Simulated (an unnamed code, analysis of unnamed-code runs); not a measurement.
# BeH2 (Ibam): V_H (site 1), q = 0

Wanted: the geometry of V_H (site 1) at charge 0 in BeH2 (Ibam), and the states that it brings. We take a cell of 72 host atoms with 1 H taken out.

Calculated with the unnamed code; plane-wave PAW DFT, PBEsol; relaxation and single points of a defect supercell.

Most raw output is cut from this account.

### Step 1. The structure

The cell holds 71 atoms: 24 Be and 47 H. Cell: a = 11.555 Å, b = 8.530 Å, c = 9.625 Å, α = 78.8°, β = 46.4°, γ = 54.8°. It derives from BeH2 (space group Ibam). Nearest the centre at fractional (0.751, 0.403, 0.338): Be12 at 1.43 Å, Be4 at 1.44 Å, H32 at 2.13 Å, H39 at 2.32 Å, H52 at 2.33 Å, H48 at 2.38 Å, H68 at 2.41 Å, H60 at 2.48 Å.

Screening for the image-charge correction: ε∞ = (3.63, 3.74, 3.59), ε0 = (4.37, 5.16, 5.26), from a response run on this crystal (DFPT, PBEsol) at that run's own cell.

The cell's shortest repeat is 8.0 Å.

The total moment is held at 1 μB.

### Step 2. Relaxation, PBEsol

Each atom starts 0.03 Å or so off its site in a random direction. Forces are taken at the zone centre alone. The electron count is odd, so at least one spin is unpaired; this run locks the moment at 1 μB.

q0_M1.relax_smeared/input.yaml

```yaml
crystal:
  lattice:
    - [0.0, 8.75735955, 7.53777216]
    - [3.99332615, 0.0, 7.53777216]
    - [3.99332615, 8.75735955, 0.0]
  atoms:
    - { symbol: Be, position: [0.125, 0.625, 0.375] }
    - { symbol: Be, position: [0.375, 0.875, 0.625] }
    - { symbol: Be, position: [0.625, 0.125, 0.875] }
    - { symbol: Be, position: [0.875, 0.375, 0.125] }
    - { symbol: Be, position: [0.125, 0.625, 0.875] }
    - { symbol: Be, position: [0.375, 0.875, 0.125] }
    - { symbol: Be, position: [0.625, 0.125, 0.375] }
    - { symbol: Be, position: [0.875, 0.375, 0.625] }
    - { symbol: Be, position: [0.02468412, 0.47531588, 0.64340939] }
    - { symbol: Be, position: [0.27468412, 0.72531588, 0.89340939] }
    - { symbol: Be, position: [0.52468412, 0.97531588, 0.14340939] }
    - { symbol: Be, position: [0.77468412, 0.22531588, 0.39340939] }
    - { symbol: Be, position: [0.14340939, 0.35659061, 0.02468412] }
    - { symbol: Be, position: [0.39340939, 0.60659061, 0.27468412] }
    - { symbol: Be, position: [0.64340939, 0.85659061, 0.52468412] }
    - { symbol: Be, position: [0.89340939, 0.10659061, 0.77468412] }
    - { symbol: Be, position: [0.10659061, 0.89340939, 0.22531588] }
    - { symbol: Be, position: [0.35659061, 0.14340939, 0.47531588] }
    - { symbol: Be, position: [0.60659061, 0.39340939, 0.72531588] }
    - { symbol: Be, position: [0.85659061, 0.64340939, 0.97531588] }
    - { symbol: Be, position: [0.22531588, 0.77468412, 0.60659061] }
    - { symbol: Be, position: [0.47531588, 0.02468412, 0.85659061] }
    - { symbol: Be, position: [0.72531588, 0.27468412, 0.10659061] }
    - { symbol: Be, position: [0.97531588, 0.52468412, 0.35659061] }
    - { symbol: H, position: [0.16190418, 0.99209117, 0.24854513] }
    - { symbol: H, position: [0.41190418, 0.24209117, 0.49854513] }
    - { symbol: H, position: [0.66190418, 0.49209117, 0.74854513] }
    - { symbol: H, position: [0.91190418, 0.74209117, 0.99854513] }
    - { symbol: H, position: [0.00790883, 0.83809582, 0.40254049] }
    - { symbol: H, position: [0.25790883, 0.08809582, 0.65254049] }
    - { symbol: H, position: [0.50790883, 0.33809582, 0.90254049] }
    - { symbol: H, position: [0.75790883, 0.58809582, 0.15254049] }
    - { symbol: H, position: [0.24854513, 0.59745951, 0.66190418] }
    - { symbol: H, position: [0.49854513, 0.84745951, 0.91190418] }
    - { symbol: H, position: [0.74854513, 0.09745951, 0.16190418] }
    - { symbol: H, position: [0.99854513, 0.34745951, 0.41190418] }
    - { symbol: H, position: [0.09745951, 0.74854513, 0.99209117] }
    - { symbol: H, position: [0.34745951, 0.99854513, 0.24209117] }
    - { symbol: H, position: [0.59745951, 0.24854513, 0.49209117] }
    - { symbol: H, position: [0.84745951, 0.49854513, 0.74209117] }
    - { symbol: H, position: [0.21958051, 0.78041949, 0.46069034] }
    - { symbol: H, position: [0.46958051, 0.03041949, 0.71069034] }
    - { symbol: H, position: [0.71958051, 0.28041949, 0.96069034] }
    - { symbol: H, position: [0.96958051, 0.53041949, 0.21069034] }
    - { symbol: H, position: [0.21069034, 0.28930966, 0.46958051] }
    - { symbol: H, position: [0.46069034, 0.53930966, 0.71958051] }
    - { symbol: H, position: [0.71069034, 0.78930966, 0.96958051] }
    - { symbol: H, position: [0.96069034, 0.03930966, 0.21958051] }
    - { symbol: H, position: [0.03041949, 0.46958051, 0.78930966] }
    - { symbol: H, position: [0.28041949, 0.71958051, 0.03930966] }
    - { symbol: H, position: [0.53041949, 0.96958051, 0.28930966] }
    - { symbol: H, position: [0.78041949, 0.21958051, 0.53930966] }
    - { symbol: H, position: [0.03930966, 0.96069034, 0.78041949] }
    - { symbol: H, position: [0.28930966, 0.21069034, 0.03041949] }
    - { symbol: H, position: [0.53930966, 0.46069034, 0.28041949] }
    - { symbol: H, position: [0.78930966, 0.71069034, 0.53041949] }
    - { symbol: H, position: [0.15254049, 0.50145487, 0.25790883] }
    - { symbol: H, position: [0.40254049, 0.75145487, 0.50790883] }
    - { symbol: H, position: [0.65254049, 0.00145487, 0.75790883] }
    - { symbol: H, position: [0.90254049, 0.25145487, 0.00790883] }
    - { symbol: H, position: [0.00145487, 0.65254049, 0.58809582] }
    - { symbol: H, position: [0.25145487, 0.90254049, 0.83809582] }
    - { symbol: H, position: [0.50145487, 0.15254049, 0.08809582] }
    - { symbol: H, position: [0.24209117, 0.41190418, 0.84745951] }
    - { symbol: H, position: [0.49209117, 0.66190418, 0.09745951] }
    - { symbol: H, position: [0.74209117, 0.91190418, 0.34745951] }
    - { symbol: H, position: [0.99209117, 0.16190418, 0.59745951] }
    - { symbol: H, position: [0.08809582, 0.25790883, 0.00145487] }
    - { symbol: H, position: [0.33809582, 0.50790883, 0.25145487] }
    - { symbol: H, position: [0.58809582, 0.75790883, 0.50145487] }
    - { symbol: H, position: [0.83809582, 0.00790883, 0.75145487] }
  host:
    repeats: [1, 1, 1]
    atoms:
      - { symbol: Be, position: [0.125, 0.625, 0.375] }
      - { symbol: Be, position: [0.375, 0.875, 0.625] }
      # ... 70 more atoms of the perfect host
basis:
  ecutwfc: 420
  xc_grid: 2
hamiltonian:
  xc: pbesol
kpoints:
  mp_grid: { grid: [1, 1, 1] }
magnetization:
  spin_polarized: true
  initial_magnetization: 1
  spin_locking: { lock_magnetization: hard }
scf:
  occupations: { method: fermi_dirac, width: 0.01 }
  max_iter: 100
output:
  forces: true
  charged_corrections:
    epsilon: [3.63, 3.74, 3.59]
    static_epsilon: [4.37, 5.16, 5.26]
    defect_position: [0.751455, 0.40254, 0.338096]
relax:
  f_tol: 0.01
  max_steps: 80
  random_displacement: { amplitude: 0.03, seed: 4187 }
checkpoint:
  write: "../q0_M1.relax_smeared.run"
  compress: false
  write_wavefunctions: true
  write_every: 100000
```

On the command line:

```sh
> dft run input.yaml --threads 4 --pin off --max-ram 7536MiB --backend cpu --events-out ev --progress --plain --runs-dir out
```

Wall time 28 s (4 threads of Intel Xeon Platinum 8375C at 2.90GHz (Ice Lake), shared host); peak memory 0.85 GiB; 78 s of CPU time.

Relaxation path:

| step | energy less that of the first step (eV) | largest force component (eV/Å) |
| --- | --- | --- |
| 1 | 0.0000 | 0.6478 |
| 2 | -0.2765 | 0.3112 |
| 3 | -0.3456 | 0.0452 |
| 4 | -0.3499 | 0.0144 |
| 5 | -0.3503 | 0.0024 |

The atoms that moved most (Å, from the sites as typed, ahead of the random displacement, the mean shift of all atoms taken out):

```
atom      dx      dy      dz  length
 H52  -0.001  -0.099   0.250   0.268
 H60  -0.039  -0.128   0.071   0.151
 H68   0.040   0.087  -0.080   0.125
 H31  -0.087  -0.088   0.007   0.124
 H43   0.007   0.026  -0.076   0.081
Be19  -0.042  -0.039   0.051   0.077
Be12  -0.065  -0.036  -0.001   0.074
 Be4  -0.050  -0.052  -0.016   0.074
```

The largest force component ends at 0.0024 eV/Å, within the tolerance of 0.01 eV/Å. The energy fell by 0.35 eV, counted from the randomly displaced start.

Neighbours of the ideal centre at the end:

```
atom  distance (Å)
Be12         1.441
 Be4         1.492
 H32         2.087
 H52         2.124
 H68         2.330
 H39         2.339
 H48         2.402
 H46         2.466
 H70         2.524
```

### Step 3. Single point on the relaxed structure

This run also reports how far each state near the gap is spread, and the spin density at the nuclei.

q0_M1.point/input.yaml

```yaml
crystal:
  checkpoint: "../q0_M1.relax_smeared.run"
  host: checkpoint
basis:
  ecutwfc: 420
  xc_grid: 2
hamiltonian:
  xc: pbesol
kpoints:
  mp_grid: { grid: [1, 1, 1] }
magnetization:
  spin_polarized: true
  initial_magnetization: 1
  spin_locking: { lock_magnetization: hard }
scf:
  occupations: { method: fermi_dirac, width: 0.01 }
  max_iter: 100
output:
  forces: true
  eigenvalues: true
  charged_corrections:
    epsilon: [3.63, 3.74, 3.59]
    static_epsilon: [4.37, 5.16, 5.26]
    defect_position: [0.751455, 0.40254, 0.338096]
  eigenstates: { localisation: true }
  populations: true
  efg: {}
  band_densities: [{ bands: [v1, v1] }, { bands: [c1, c1] }]
  write_density: true
  write_potential: true
  volumetric_format: npy
  elf: true
checkpoint:
  read: "../q0_M1.relax_smeared.run"
  write: "../q0_M1.point.run"
  compress: false
  write_wavefunctions: false
  write_every: 100000
```

Run time: 9.8 s. Hardware: 4 threads; peak memory 0.86 GiB; 35 s of CPU time.

States next to the filling edge at the first k-point, on the run's own zero (eigenstates.tsv). The participation number counts the atoms that a state is spread over, of 71; bands count from 0.

| spin | band | energy (eV) | occupation | participation | largest share on | share |
| --- | --- | --- | --- | --- | --- | --- |
| down | 41 | -1.614 | 1.00 | 25.2 | H48 | 0.10 |
| down | 42 | -1.599 | 1.00 | 37.3 | H66 | 0.06 |
| down | 43 | -1.499 | 1.00 | 22.8 | H34 | 0.08 |
| down | 44 | -1.460 | 1.00 | 31.3 | H67 | 0.05 |
| down | 45 | -1.413 | 1.00 | 33.2 | H53 | 0.05 |
| down | 46 | -1.054 | 1.00 | 59.6 | H70 | 0.03 |
| down | 47 | 2.756 | 0.00 | 8.6 | Be12 | 0.23 |
| down | 48 | 4.029 | 0.00 | 63.6 | H49 | 0.02 |
| down | 49 | 4.452 | 0.00 | 61.8 | H32 | 0.03 |
| down | 50 | 4.787 | 0.00 | 57.0 | H56 | 0.03 |
| down | 51 | 5.014 | 0.00 | 61.5 | H62 | 0.03 |
| up | 42 | -1.616 | 1.00 | 36.7 | H66 | 0.06 |
| up | 43 | -1.507 | 1.00 | 21.7 | H34 | 0.09 |
| up | 44 | -1.472 | 1.00 | 30.2 | H67 | 0.06 |
| up | 45 | -1.431 | 1.00 | 33.4 | H45 | 0.05 |
| up | 46 | -1.073 | 1.00 | 58.4 | H70 | 0.03 |
| up | 47 | 1.274 | 1.00 | 6.4 | Be12 | 0.27 |
| up | 48 | 3.994 | 0.00 | 63.8 | H46 | 0.02 |
| up | 49 | 4.406 | 0.00 | 64.7 | H32 | 0.02 |
| up | 50 | 4.757 | 0.00 | 57.5 | H51 | 0.03 |
| up | 51 | 4.963 | 0.00 | 65.0 | Be12 | 0.03 |
| up | 52 | 5.069 | 0.00 | 56.5 | H55 | 0.03 |

Under PBEsol at the zone centre alone, the highest filled state is spin up, spread over 6 of 71 atoms, and the lowest empty one, 1.48 eV above it, is spin down, spread over 9 of 71 atoms.

Valence electrons by atom (Löwdin), nearest atoms first, with the excess over far atoms of the same element, which can also hold differences between inequivalent host sites (the log counts sites from 0):

```csv
atom,distance from the centre (Å),electrons,excess
Be12,1.44,0.709,0.136
Be4,1.49,0.729,0.156
H32,2.09,1.575,-0.013
H52,2.12,1.594,0.006
H68,2.33,1.588,0.000
H39,2.34,1.580,-0.008
H48,2.40,1.593,0.006
H46,2.47,1.590,0.002
```

The largest moments in the atoms' spheres: Be4 0.04, Be12 0.04, H60 0.01, H43 0.00, Be17 0.00, H35 0.00 μB.

Contact couplings A = (2/3) μ0 ge μB gN μN ρs / (2S h), for each element's most abundant magnetic isotope:

```
atom  isotope  distance from the centre (Å)  contact spin density (e/Å³)  A (MHz)
 H60       1H                          2.59                       0.0615     40.7
Be12      9Be                          1.44                        0.420    -39.1
 Be4      9Be                          1.49                        0.363    -33.8
 H43       1H                          4.26                       0.0230     15.3
 H32       1H                          2.09                      -0.0225    -14.9
 H52       1H                          2.12                      -0.0169    -11.2
 H35       1H                          3.34                       0.0163     10.8
 H70       1H                          2.52                       0.0146      9.7
 H66       1H                          4.24                       0.0145      9.6
 H64       1H                          4.17                       0.0133      8.8
```

Spin density in the bc plane at fractional x = 0.751, through the centre, with atoms of Be and H within 0.45 Å of it.

Ten even steps from '0' (-0.01 e/Å³) to '9' (0.14 e/Å³), each cell a mean:
```
000000000000000000000000
000001100000000000000000
000001100000000000000000
000000000000000000000000
000000000000000000000000
000000000000000000000000
000000000000000000000000
000000000000000000000000
000000000000000000000000
000000000000000000000000
000110000000000000000000
001110000000000000000000
001121011110000000000000
001121134311000000000000
001111477532100000000000
000002699753110000000000
000002589964210000000000
000001357875210000000000
000001134553210000000000
001000112221100000000000
000000000000000000000000
000000000000000000000000
000000000000000000000000
000000000000000000000000
```
Columns run along b (8.5 Å), rows up along c (9.6 Å). Atoms in or near the plane, at fractional coordinates: Be at (0.22, 0.38), Be at (0.28, 0.11), H at (0.59, 0.16), H at (0.10, 0.16), H at (0.27, 0.97), H at (0.79, 0.97), H at (0.24, 0.52), H at (0.71, 0.53), H at (0.91, 0.35).

Electrostatic potential energy in the bc plane at fractional x = 0.751, through the centre, with atoms of Be and H within 0.45 Å of it. With pseudopotentials it is smooth inside the atoms' cores, unlike the true potential.

Values in eV, 13 rows by 16 columns, each cell a mean:
```
  5   4   2  -6 -15   2   5   6   6   5   4  -3 -14   2   5   5
  2   2   0  -2  -1   4   5   5   5   5   5   4   2   4   5   4
 -3  -3   1   2   3   4   3   2   3   3   5   6   6   6   5   2
  1   1   3   4   3   2  -1  -4   0   4   6   6   6   6   4   3
  5   5   5   3   0   0   1   0   2   4   5   4   5   5   5   4
  6   5   5  -1 -13  -1   3   5   5   5   3 -11  -8   4   5   6
  5   4   1  -7  -9   1   5   5   6   5   4  -1  -5  -1   3   5
  4   3  -6 -26 -24  -5   4   6   6   6   4   2  -3  -3  -1   3
  0   0   0  -9 -12  -2   3   5   5   6   6   5   4   0 -20  -7
 -1  -2   2   3   3   3   1   0   2   4   5   6   6   5   4   2
  1 -18  -8  -3  -5   0   0  -2  -3 -19  -4   4   5   6   6   5
  5  -2  -4 -20 -26 -12   2   3   3  -4  -4  -3   1   4   5   6
  6   5   3  -6 -15  -7   3   5   5   4  -1  -7  -3   3   5   6
```
Columns run along b (8.5 Å; values clipped at the 3rd and 97th percentile), rows up along c (9.6 Å). Atoms in or near the plane, at fractional coordinates: Be at (0.22, 0.38), Be at (0.28, 0.11), H at (0.59, 0.16), H at (0.10, 0.16), H at (0.27, 0.97), H at (0.79, 0.97), H at (0.24, 0.52), H at (0.71, 0.53), H at (0.91, 0.35).

ELF in the bc plane at fractional x = 0.751, through the centre, with atoms of Be and H within 0.45 Å of it. It is the smooth field of the valence electrons, not physical close to the nuclei.

Ten even steps from '_' (0.08 × 1e-1) to '@' (9.98 × 1e-1), each cell a mean:
```
____..++@@@@@@@@**..__________::%%@@@@@@%%--____
..::::--%%@@@@@@%%::__________..**@@@@@@%%--____
++##**====%%@@%%++..__..--==::__..**@@@@**..__..
%%@@@@##----==--..____--##@@##::____::::..____--
##@@@@%%==............--##@@@@++____________..--
++##%%##--..__..--++++====**##==________..--==--
==--==--..____::++%%@@##==--::..________::##%%**
++::..__......::**@@@@@@**::____________..**@@%%
==..____::++++====##%%%%++..__::++**++..__::**##
..____::##@@@@%%++--====::__..++@@@@@@**..__....
______--%%@@@@@@%%--....____..**@@@@@@@@==______
______::**@@@@@@@@++..______..==%%@@@@%%==..____
____..::::==##%%%%==..________::==**##++::::::__
....--==::__..--++==::________..::::::::++####==
--::==++--____::**##++::______........++@@@@@@%%
++::--====::::**@@@@%%++..__________..++@@@@@@@@
==....::::::==##@@@@%%**--..__________--%%@@@@@@
--==++==::..--++%%%%##++++**++::________--**##++
++@@@@@@**::::--++++--==%%@@@@%%==__________..::
%%@@@@@@@@==..--====::==%%@@@@@@##::__________..
**@@@@@@@@--__::++==::::##@@@@@@%%--......______
::##%%%%**____..==++--..==%%@@%%++::......______
__..::----::....::--::__..--==--::--==--::______
______--##@@%%**::..__________::++%%@@##==..____
```
Columns run along b (8.5 Å), rows up along c (9.6 Å). Atoms in or near the plane, at fractional coordinates: Be at (0.22, 0.38), Be at (0.28, 0.11), H at (0.59, 0.16), H at (0.10, 0.16), H at (0.27, 0.97), H at (0.79, 0.97), H at (0.24, 0.52), H at (0.71, 0.53), H at (0.91, 0.35).

### Step 4. A twin run

The same structure is run with another model, to see what that does to the forces and levels; the change is named below.

q0_M1.try0/input.yaml

```yaml
crystal:
  lattice:
    - [0.0, 8.75735955, 7.53777216]
    - [3.99332615, 0.0, 7.53777216]
    - [3.99332615, 8.75735955, 0.0]
  atoms:
    - { symbol: Be, position: [0.12588712, 0.62471914, 0.37573172] }
    - { symbol: Be, position: [0.37487071, 0.87411857, 0.62584767] }
[... 1 atom line left out ...]
    - { symbol: Be, position: [0.87761357, 0.37051633, 0.11663367] }
[... 7 atom lines left out ...]
    - { symbol: Be, position: [0.78100207, 0.21915918, 0.38314034] }
[... 19 atom lines left out ...]
    - { symbol: H, position: [0.75977213, 0.58597344, 0.15785949] }
[... 6 atom lines left out ...]
    - { symbol: H, position: [0.60064625, 0.2431241, 0.49607752] }
[... 6 atom lines left out ...]
    - { symbol: H, position: [0.46377685, 0.54328129, 0.71399737] }
[... 1 atom line left out ...]
    - { symbol: H, position: [0.96730291, 0.03614688, 0.21311933] }
[... 3 atom lines left out ...]
    - { symbol: H, position: [0.79182603, 0.24152119, 0.51678873] }
[... 2 atom lines left out ...]
    - { symbol: H, position: [0.54071884, 0.46306021, 0.27981979] }
[... 2 atom lines left out ...]
    - { symbol: H, position: [0.39916154, 0.75310064, 0.51078924] }
[... 1 atom line left out ...]
    - { symbol: H, position: [0.90506941, 0.25855534, -0.00908052] }
[... 7 atom lines left out ...]
    - { symbol: H, position: [0.08305042, 0.25253712, 0.01655144] }
[... 1 atom line left out ...]
    - { symbol: H, position: [0.58723627, 0.75636573, 0.50517126] }
    - { symbol: H, position: [0.83937647, 0.00991673, 0.74655079] }
  host:
    repeats: [1, 1, 1]
    atoms:
      - { symbol: Be, position: [0.125, 0.625, 0.375] }
      - { symbol: Be, position: [0.375, 0.875, 0.625] }
      # ... 70 more atoms of the perfect host
basis:
  ecutwfc: 420
  xc_grid: 2
hamiltonian:
  xc: pbe
kpoints:
  mp_grid: { grid: [1, 1, 1] }
magnetization:
  spin_polarized: true
  initial_magnetization: 1
  spin_locking: { lock_magnetization: hard }
scf:
  occupations: { method: fermi_dirac, width: 0.01 }
  max_iter: 100
output:
  forces: true
  eigenvalues: true
  charged_corrections:
    epsilon: [3.63, 3.74, 3.59]
    static_epsilon: [4.37, 5.16, 5.26]
    defect_position: [0.751455, 0.40254, 0.338096]
```

It took 5.4 s on 4 threads; peak memory 0.83 GiB.

The run converged with other settings, drawn as a test and not checked for convergence; the results below rest on the first set.

What was changed: hamiltonian.xc = "pbe" (was "pbesol").

From the caveats of place-levels on the PBEsol run of this state at the zone centre alone, each cut to its opening words:

- charge 0 (1 μB): its only k-point is the zone centre, where a defect's energies can be off by tenths of an eV or more
- charge 0 (1 μB): its displacements don't fall off away from the defect: farther atoms stand 0.02 Å off the host's places
- charge 0 (1 μB): flagged: stability check not made

### Step 5. Summary of results

* charge: 0
* total moment: 1.00 μB, locked in the input
* energy gained in the first finished relaxation of this state as set up: 0.35 eV, from the randomly displaced start
* largest displacement from the ideal sites: 0.27 Å
* atoms nearest to the centre: Be 1.44, Be 1.49, H 2.09, H 2.12, H 2.33, H 2.34 Å
* highest filled state at the first k-point: spin up, spread over 6 of 71 atoms
* lowest empty state at the first k-point: 1.48 eV above it, spin down, spread over 9 of 71 atoms
* largest contact hyperfine coupling: 41 MHz (1H, H60)

**Reading.** At charge 0 the cell relaxes by 0.35 eV from its start (a figure that depends in part on that start) in its first finished relaxation; after the last one (PBEsol) atoms stand up to 0.27 Å from the ideal sites; at the first k-point the highest filled state is spread over 6 of 71 atoms and the lowest empty one lies 1.48 eV above it. place-levels (PBEsol) holds charge 0 at 1 μB, and puts (+1/0) at 3.35 eV above the valence top, with a gap of 4.98 eV. The energy fell by 0.350 eV from the randomly displaced start; against the sites as typed, H52 ends farthest off, by 0.27 Å, once the mean shift is taken out. Limits: sampling at the zone centre alone can move energies of charged and open-shell states by tenths of an eV or more in cells of this size; the images are only 8.0 Å apart; PBEsol makes the gap too small and tends to spread out bound carriers.

[Logs are printed without paths, hosts, clocks, repeated set-up lines and the standing remarks that a program may print on its own settings, such as how far it seeks lower states.]

[Hosts, paths, dates, database ids (printed as entryN), source tags and the programs' standing remarks are cut or masked in the printed files.]

[A defect's name tells the site on which it was built; relaxed atoms can leave that site.]

[For some hosts the program warned that the k-mesh of the response run may be too coarse for force constants and the static dielectric constant; such warnings are not shown here.]
